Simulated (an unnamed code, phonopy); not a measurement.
# InP: energy less the reference against volume, fitted and tested on a withheld row

The database entry behind the starting cell differs from later determinations by our own check (0.1 to 0.3 % short, probably kX units), so it need not match the best structure at ambient conditions.

System: InP, 1 In and 1 P in the cell, space group F-43m. From the study “InP (F-43m): a volume series of phonon spectra”.

Method: DFT LDA, scalar-relativistic, plane waves, PAW (unnamed code). Settings shared by all rows: cutoff 420 eV. The log warns that the k-mesh is coarse for the response calculation and asks for a check on a denser one.

Computed values, one withheld:

```
volume (Å³/atom)  energy less the reference (meV/atom)
           23.99                                  5.21
          24.361                                  1.26
          24.732                                  0.00
          25.103                                  1.21
          25.474                                     ?
          25.969                                 12.56
```

Choose a law, fit it, and give the withheld energy less the reference (volume = 25.474 Å³/atom).

**Law.** Energy against volume follows the Birch–Murnaghan form, which is a polynomial in the Eulerian strain: second order (which fixes B′ at 4), a parabola in t = (V/25.103)^(−2/3) − 1. In symbols, E = c0 + c1 t + c2 t², with energy less the reference in meV/atom.

**Fit.** Least squares on 5 rows gives c0 = 1.1935, c1 = -239.257 and c2 = 12046.8.

| volume (Å³/atom) | t | computed | fit | computed − fit |
| --- | --- | --- | --- | --- |
| 23.99 | 0.030695 | 5.21 | 5.200 | 0.010 |
| 24.361 | 0.020204 | 1.26 | 1.277 | -0.017 |
| 24.732 | 0.0099757 | 0.00 | 0.006 | -0.006 |
| 25.103 | 0 | 1.21 | 1.194 | 0.016 |
| 25.969 | -0.022357 | 12.56 | 12.564 | -0.004 |

The slope vanishes at t = 0.00993, so the minimum lies at V = 25.103 × (1 + t)^(−3/2) = 24.73 Å³/atom. There B = V d²E/dV² = (4/9)(1 + t)² (d²E/dt²) / V = 70.7 GPa.

**Prediction.** At volume = 25.474 Å³/atom, t = -0.009733, so the law predicts 4.663 meV/atom. The computed value is 4.69 meV/atom, 0.027 above the prediction. The row lies between fitted rows, so this is an interpolation. The miss is 2.2 times the rms residual of the fit, 0.012.

Measured cost of this study's runs, whether or not they are used above (unnamed code, LDA, InP, 2 atoms, cutoff 420 eV), all on 4 threads of Arm Neoverse V2, shared host:

| run | k-mesh | q-mesh | runs | wall time |
| --- | --- | --- | --- | --- |
| SCF | 6×6×6 | – | 1 | 0.4 s |
| cell relaxation | 10×10×10 | – | 1 | 3.1 s |
| cell relaxation | 12×12×12 | – | 1 | 2.5 s |
| DFPT phonons | 12×12×12 | 4×4×4 | 6 | 3.4 to 3.5 min each |
| SCF | 12×12×12 | – | 5 | 1 to 1.1 s each |

[Logs are printed without paths, hosts, clocks, repeated set-up lines and the standing remarks that a program may print on its own settings, such as how far it seeks lower states.]

[Hosts, paths, dates, database ids (printed as entryN), source tags and the programs' standing remarks are cut or masked in the printed files.]

[A step with changed settings may run another functional than the one named; its input shows which.]
